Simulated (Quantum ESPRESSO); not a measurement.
System: TePb, space group Fm-3m.

```
Te Pb
1.0
     0.00000    3.18678    3.18678
     3.18678    0.00000    3.18678
     3.18678    3.18678    0.00000
Te Pb
1 1
Direct
  0.50000 0.50000 0.50000
  0.00000 0.00000 0.00000
```

Method: DFT LDA, scalar-relativistic, plane waves, GBRV ultrasoft pseudopotentials (Quantum ESPRESSO 7.5). Settings: cutoff 40 Ry, 8×8×8 k-mesh, fixed occupations, response threshold 1.00e-18, field response on, q point (0, 0, 0).

No LO-TO term.

Question: Give the vibrational modes at Γ at this level of theory.

2 atoms give 6 modes, of which three are translations at zero and 3 are optical. In the optical mode the centre of mass rests, so Te takes the share M(Pb)/(M(Te) + M(Pb)) = 62 % of the kinetic energy. The highest mode in this list at Γ, 42.6 cm⁻¹, has its largest share on Te (62 % of the kinetic energy).

No LO-TO term. The modes at Γ (shares of kinetic energy by element, %):

```
mode  frequency (cm⁻¹)          symmetry  Te %  Pb %
   1              -4.8  T_1u G_15 G_4- I    38    62
   2              -4.8  T_1u G_15 G_4- I    38    62
   3              -4.8  T_1u G_15 G_4- I    38    62
   4              42.6  T_1u G_15 G_4- I    62    38
   5              42.6  T_1u G_15 G_4- I    62    38
   6              42.6  T_1u G_15 G_4- I    62    38
```

Displacements in mode 5 (42.6 cm⁻¹), the largest set to 1:
```
Te1 -0.03 -0.53  1.00
Pb2  0.02  0.33 -0.61
```

Measured cost of this study's runs, whether or not they are used above (LDA, TePb, 2 atoms, cutoff 40 Ry), all on 16 MPI ranks of Arm Neoverse V2, shared host:

| program | run | k-mesh | wall time |
| --- | --- | --- | --- |
| Quantum ESPRESSO's pw.x | SCF | 6×6×6 | 1.7 s |
| Quantum ESPRESSO's pw.x | cell relaxation | 8×8×8 | 13 s |
| Quantum ESPRESSO's pw.x | SCF | 8×8×8 | 3.9 s |
| Quantum ESPRESSO's ph.x | phonons by linear response | 8×8×8 | 46 s |

Each time is that of one step. Some steps read the files of earlier runs, which need not all be listed here.

[Logs are printed without paths, hosts, clocks, repeated set-up lines and the standing remarks that a program may print on its own settings, such as how far it seeks lower states.]

[Hosts, paths, dates, database ids (printed as entryN), source tags and the programs' standing remarks are cut or masked in the printed files.]

[A step with changed settings may run another functional than the one named; its input shows which.]
